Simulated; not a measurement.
# Charge state −1 of V_Mg-F_O in MgO (Fm-3m), part 2 of 2

Wanted: the geometry of V_Mg-F_O at charge −1 in MgO (Fm-3m), and the states that it brings. We take a cell of 54 host atoms with 1 site emptied and F put on another atom's site.

Plane-wave PAW DFT, r2SCAN; relaxation and single points of a defect supercell at fixed charge in a uniform background.

So far: Starting point; Relaxation, r2SCAN.

## 3. Levels and charges at this geometry

Level of this step: plane-wave PAW DFT, r2SCAN; single point of a charged defect supercell on the structure relaxed with r2SCAN; PAW set soft_1.

The relaxed structure is kept and the sampling changed to a 2×2×2 shifted mesh. This run also reports how far each state near the gap is spread.

The sampling is now a 2×2×2 shifted mesh.

File qm1.point/input.yaml:

```yaml
crystal:
  checkpoint: "../qm1.relax.run"
  host: checkpoint
total_charge: -1
basis:
  ecutwfc: 500
  xc_grid: 2
hamiltonian:
  xc: r2scan
  pseudopotentials: { kind: paw, paw: { folder: soft_1 } }
kpoints:
  mp_grid: { grid: [2, 2, 2], shift: [0.5, 0.5, 0.5] }
scf:
  occupations: { method: fermi_dirac, width: 0.01 }
  max_iter: 100
output:
  forces: true
  eigenvalues: true
  charged_corrections:
    epsilon: 3.24
    static_epsilon: 10.37
    defect_position: [0.583333, 0.583333, 0.416667]
  eigenstates: { localisation: true }
  populations: true
  band_densities: [{ bands: [v1, v1] }, { bands: [c1, c1] }]
  write_density: true
  write_potential: true
  volumetric_format: npy
  elf: true
checkpoint:
  read: "../qm1.relax.run"
  write: "../qm1.point.run"
  compress: false
  write_wavefunctions: false
  write_every: 100000
```

Run with:

```
dft run input.yaml --threads 8 --pin off --max-ram 15073MiB --backend cpu --events-out ev --progress --plain --runs-dir out
```

Numbers of over 12 decimals in the logs are rounded to 6 here.

The program printed:

```text
[...]
crystal.checkpoint: the structure is that of <dir>, a `relax` run, at its step 6: its result, under r2scan at a charge of -1 e; 53 atoms read, 0 with a starting moment; crystal.structure_sha256 for this input is
[...]
Crystal: 53 atoms, lattice volume = 502.776 Å³
Basis set: ecut = 500 eV, 12675 PW (Γ), exchange–correlation on 144×144×144 points (8 copies of the dense FFT grid, shifted against one another)
Bands: 265, of which v1, the nominal top of the filled ones, is band 212 counted from 1 (211 counted from 0)
Symmetry: 1 space group operations
[...]
k-points: 4 of 8 (time reversal used)
[...]
Stability of the state it starts from, as read at its close in the unpolarized treatment: not read negative (Ritz values of 1 − χ₀K, real part plus size of imaginary part, from 1.0 to 1.4, by its mixing steps under no symmetry)
[...]
SCF iter   6: F=-65755.966214 eV  HF=-65755.966214 eV  |F-HF|=2.62e-8  |Δ(HF+E_count)|=   2.45e-7  Δρ=4.60e-6  dr2=5.79e-8  dr2_τ=9.41e-9  ethr=2.36e-11  ⟨swp⟩=9.8  Hψ=7440  notcnv=0
SCF 1 converged in 6 iterations: F = -65755.966214 eV  dr2 = 5.79e-8
[...]
SCF converged after 6 iterations
Free energy (F): -65755.966214 eV
[...]
Internal energy: -65755.966214 eV  (E = F + TS)
E sigma→0 (E₀):  -65755.966214 eV
Fermi energy:    10.443708 eV
[...]
--- Forces (eV/Å), atoms counted from 1 ---
  atom   1  Mg    -0.00145791    -0.00147013     0.00905885
  atom   2  O     -0.00444260    -0.00445682    -0.00041617
  [... 25 atoms left out ...]
  atom  28  F      0.00138844     0.00325469     0.02316526
  [... 3 atoms left out ...]
  atom  32  O      0.01194762     0.03158760     0.00499775
  atom  33  Mg     0.00025859     0.01038330    -0.00086386
  atom  34  O     -0.03475198    -0.01203515    -0.01280144
  atom  35  Mg    -0.01266004    -0.00332204    -0.00408263
  [... 8 atoms left out ...]
  atom  44  O      0.03264678     0.01218769     0.00317939
  atom  45  Mg     0.01059569     0.00023763    -0.00114392
  atom  46  O     -0.01277321    -0.03571916    -0.01683498
  atom  47  Mg    -0.00304411    -0.01256305    -0.00330901
  [... 4 atoms left out ...]
  atom  52  Mg     0.00440312     0.00411015     0.00275086
  [... 1 atom left out ...]
  max |Σ_I F_I| component: 3.01e-2 eV/Å
--- Charged-cell corrections in eV (Makov–Payne, q = -1.000 e, ε = 3.240 of the electrons, 10.370 with the ions) ---
[...]
E_corr1          = +0.807157  (monopole, q²α_M/2εL)
  F Makov-Payne    = n/a  (the rows are of the electrons' constant alone; dft place-levels tells what screens the charge)
[...]
--- Band table (eV) ---
[...]
[... further k-points left out ...]
--- Löwdin populations: 53 sites ---
  site symbol       q [e]
     0     Mg      8.4371
     1      O      7.4279
  [... 25 atoms left out ...]
    27      F      7.7701
  [... 3 atoms left out ...]
    31      O      7.4388
    32     Mg      8.4261
    33      O      7.4389
    34     Mg      8.4261
  [... 8 atoms left out ...]
    43      O      7.4388
    44     Mg      8.4261
    45      O      7.4389
    46     Mg      8.4261
  [... 4 atoms left out ...]
    51     Mg      8.4362
  [... 1 atom left out ...]
  spilling = 0.008617 (of n_electrons = 424.000000)
--- Band densities, each state counted as filled ---
  window                                       electrons  max residual (eV)  cut levels
  bands: [v1, v1]                               2.000000            5.3e-10           0
  bands: [c1, c1]                               2.000000             8.3e-5           0
```

Elapsed: 35 s, on 8 threads of Arm Neoverse V1, shared host; peak memory 3.5 GiB.

Reading the cycles: dr2 is the Hartree energy of the density residual (eV), the measure of convergence; HF is the Harris–Foulkes estimate of the energy, which meets the free energy F at convergence.

Under r2SCAN at a 2×2×2 shifted mesh the largest force component on this structure is 0.04 eV/Å.

From eigenstates.tsv, first k-point; energies on the run's zero. The participation number counts the atoms that a state is spread over, of 53; bands count from 0.

```
spin  band  energy (eV)  occupation  participation  largest share on  share
both   206        7.042        2.00           13.2               O32   0.12
both   207        7.045        2.00           23.4               O50   0.06
both   208        7.226        2.00           10.5               O50   0.18
both   209        7.440        2.00            9.3               O32   0.20
both   210        7.494        2.00            8.9               O46   0.20
both   211        7.512        2.00            6.1               O50   0.36
both   212       13.369        0.00           50.4               F28   0.04
both   213       15.274        0.00           44.8               F28   0.07
both   214       15.804        0.00           38.0               F28   0.09
both   215       16.100        0.00           45.9               O30   0.05
both   216       16.129        0.00           46.2               O10   0.03
```

Under r2SCAN at the first k-point of a 2×2×2 shifted mesh, the highest filled state is spread over 6 of 53 atoms, and the lowest empty one, 5.86 eV above it, is spread over 50 of 53 atoms.

Valence electrons by atom (Löwdin), nearest atoms first, with the excess over far atoms of the same element, which can also hold differences between inequivalent host sites (the log counts sites from 0):

| atom | distance from the centre (Å) | electrons | excess |
| --- | --- | --- | --- |
| F28 | 1.16 | 7.770 | - |
| Mg47 | 2.40 | 8.426 | -0.014 |
| Mg35 | 2.40 | 8.426 | -0.014 |
| Mg45 | 2.40 | 8.426 | -0.014 |
| Mg33 | 2.40 | 8.426 | -0.014 |
| O46 | 2.45 | 7.439 | 0.008 |
| O34 | 2.45 | 7.439 | 0.008 |
| O44 | 2.46 | 7.439 | 0.008 |

Smooth density of the highest filled band in the ac plane at fractional y = 0.583, through the centre.

Ten steps, logarithmic in the rise over the least value, from '_' (0.000 Å⁻³) to '@' (0.062 Å⁻³), each cell a mean:
```
____________________________________..______....__
____..____________________________..::::..________
__..::::____________....____________::----::______
__..----..________..::::..__________..--==--..____
__..::--::__________::----..______..::==++==::____
____....::..________..::::::..______::==++++--..__
________......__________....________..::====--..__
________________________________________..::::..__
__________________________________________________
________________________________..::::....________
__....________________________..::==++++--....____
__..::..______________________..::==##%%##++::..__
__..::--::..____________________::==##@@@@%%++::__
____..::::..____________________..::++##@@@@##==..
______......______________________..::++####**==::
____________________________________....--====--..
________________________________..::::..........__
________________________________::--++==--..______
____......__________....________::==**##**==::____
____::----..________::::..______..==##@@@@##==::__
____::++++--..______..----..______--++%%@@%%**--__
____..==++==::________..::..______..--++####++--..
______..----::..__________..__________::--====::..
__________....__________________________..::::::..
```
Columns run along a (8.9 Å), rows up along c (8.9 Å).

Smooth density of the lowest empty band in the ac plane at fractional y = 0.583, through the centre.

Ten steps, logarithmic in the rise over the least value, from '_' (0.04 × 1e-2 Å⁻³) to '@' (1.35 × 1e-2 Å⁻³), each cell a mean:
```
######################%%%%%%%%%%##**++******######
##******####%%####****##%%%%%%%%##**++==++**######
**++====++######**==--==**##%%%%##++------++######
**====**==++######--==**++++##%%##++--****--++####
##++==%%%%==**####++--####==++####**--**##++--**##
****--++##====######==++**++--**##**++::++++--++**
****++==----++####%%##**==--==++**++++==::..--++**
******##****##%%%%%%@@@@%%##******++++****++++****
******##%%%%%%@@@@@@@@@@@@@@%%%%##++==++**########
##++++**##%%@@@@@@@@@@@@@@@@@@%%##**====++########
**==----++##@@@@@@%%####%%@@@@%%##++::::--++######
##==++##++++%%@@@@%%++==++##%%%%##++..==++--**####
##++==##%%==##@@@@@@**==--++##%%%%**----**====**##
####++==**==++%%@@@@%%**====**%%%%##++..::::--++**
**##**++--::++##%%@@@@@@%%######%%##**==..__--++++
++**####******####%%@@@@@@@@%%%%####****++==++++**
******##############%%@@@@@@@@%%####****++********
**++++**####%%####++++##%%@@@@%%##**====++++******
++--::--++######**==::==++##%%%%##++::__..==******
++::==**====######====##**==##%%##++..----..++****
**====##**::++####**--####====####++::==++----++**
**++--==**--==**####++==++==--++**++--::====--==++
++****==::::==****####**++====++++++====::--==++++
****####**++****######%%########**++++++++++++****
```
Columns run along a (8.9 Å), rows up along c (8.9 Å).

Valence density in the ac plane at fractional y = 0.583, through the centre. It is the smooth field of the valence electrons, not physical close to the nuclei.

Values in e/Å³, 13 rows by 16 columns, each cell a mean:
```
0.2 0.2 0.1 0.1 0.1 0.2 0.3 0.2 0.1 0.1 0.1 0.3 0.2 0.1 0.1 0.1
0.2 0.6 0.6 0.2 0.1 0.2 0.5 0.7 0.3 0.1 0.1 0.4 0.8 0.5 0.1 0.1
0.2 0.8 1.5 0.8 0.2 0.2 0.5 1.4 1.0 0.3 0.1 0.3 1.1 1.3 0.5 0.1
1.1 0.4 0.5 0.5 0.3 0.5 0.4 0.4 0.6 0.3 0.6 0.7 0.3 0.5 0.4 0.4
0.6 0.4 0.1 0.1 0.1 0.2 0.3 0.1 0.1 0.1 0.3 0.8 0.2 0.1 0.1 0.1
0.2 0.5 0.4 0.1 0.1 0.1 0.3 0.3 0.1 0.0 0.1 0.3 0.5 0.3 0.1 0.1
0.2 0.9 1.5 0.6 0.1 0.1 0.5 1.1 0.5 0.1 0.0 0.2 0.8 1.0 0.4 0.1
0.5 0.3 0.8 0.7 0.3 0.3 0.2 0.5 0.4 0.1 0.0 0.1 0.2 0.6 0.4 0.4
1.1 0.3 0.1 0.2 0.2 0.4 0.4 0.1 0.1 0.1 0.0 0.0 0.0 0.1 0.1 0.3
0.2 0.3 0.2 0.1 0.1 0.2 0.3 0.3 0.1 0.0 0.1 0.1 0.1 0.1 0.1 0.1
0.3 0.9 1.1 0.4 0.1 0.2 0.6 1.2 0.6 0.1 0.1 0.3 0.6 0.5 0.2 0.1
0.3 0.6 1.3 0.8 0.2 0.2 0.4 1.0 1.0 0.3 0.3 0.3 0.7 1.0 0.5 0.3
1.2 0.3 0.3 0.3 0.2 0.9 0.6 0.2 0.3 0.2 0.5 1.1 0.3 0.3 0.3 0.4
```
Columns run along a (8.9 Å), rows up along c (8.9 Å).

From the caveats of place-levels on the r2SCAN run of this state at a 2×2×2 shifted mesh, each cut to its opening words:

- charge −1: it parts from the run at its places by a charge that spreads by about 2 Å along one vector (1.3 Å or more is wide), by its potential at epsilon 3.24, taken for [...]
- charge −1: its alignment with the host at atomic sites is doubtful: the cell is too small to show whether the defect's potential has decayed: take a larger one
- charge −1: the far atoms show a dipole or second moment of the defect's charge, for which the correction takes or leaves out 2.929 eV: further moments aren't read, and [...]

## 4. Summary of results

| Property | Result |
| --- | --- |
| charge | −1 |
| total moment | none, the run has no spin polarisation |
| energy gained in the first finished relaxation of this state as set up | 2.33 eV, from the randomly displaced start |
| largest displacement from the ideal sites | 0.13 Å |
| atoms nearest to the centre | F 1.16, Mg 2.40, Mg 2.40, Mg 2.40, Mg 2.40, O 2.45, O 2.45, O 2.46, O 2.46 Å |
| highest filled state at the first k-point | spread over 6 of 53 atoms |
| lowest empty state at the first k-point | 5.86 eV above it, spread over 50 of 53 atoms |

At charge −1 the cell relaxes by 2.33 eV from its start (a figure that depends in part on that start) in its first finished relaxation; after the last one (r2SCAN) atoms stand up to 0.13 Å from the ideal sites; at the first k-point the highest filled state is spread over 6 of 53 atoms and the lowest empty one lies 5.86 eV above it. place-levels (r2SCAN) holds charge −1 at 0 μB (lowest) and 2 μB (6.54 eV over the lowest), and puts (0/−1) at 0.38 eV and (−1/−2) at 5.72 eV (with band filling) above the valence top, with a gap of 5.68 eV. The energy fell by 2.328 eV from the randomly displaced start; against the sites as typed, O46 ends farthest off, by 0.13 Å, once the mean shift is taken out. Against a neutral run at the same places, place-levels reads the difference in charge as wide (1.99 Å where it is widest against the cell, wide from 1.26 Å); the carrier so read can be that of either run. Limits: the images are only 8.9 Å apart; r2SCAN makes the gap too small and tends to spread out bound carriers.

[Logs are printed without paths, hosts, clocks, repeated set-up lines and the standing remarks that a program may print on its own settings, such as how far it seeks lower states.]

[Hosts, paths, dates, database ids (printed as entryN), source tags and the programs' standing remarks are cut or masked in the printed files.]

[A defect's name tells the site on which it was built; relaxed atoms can leave that site.]

[For some hosts the program warned that the k-mesh of the response run may be too coarse for force constants and the static dielectric constant; such warnings are not shown here.]
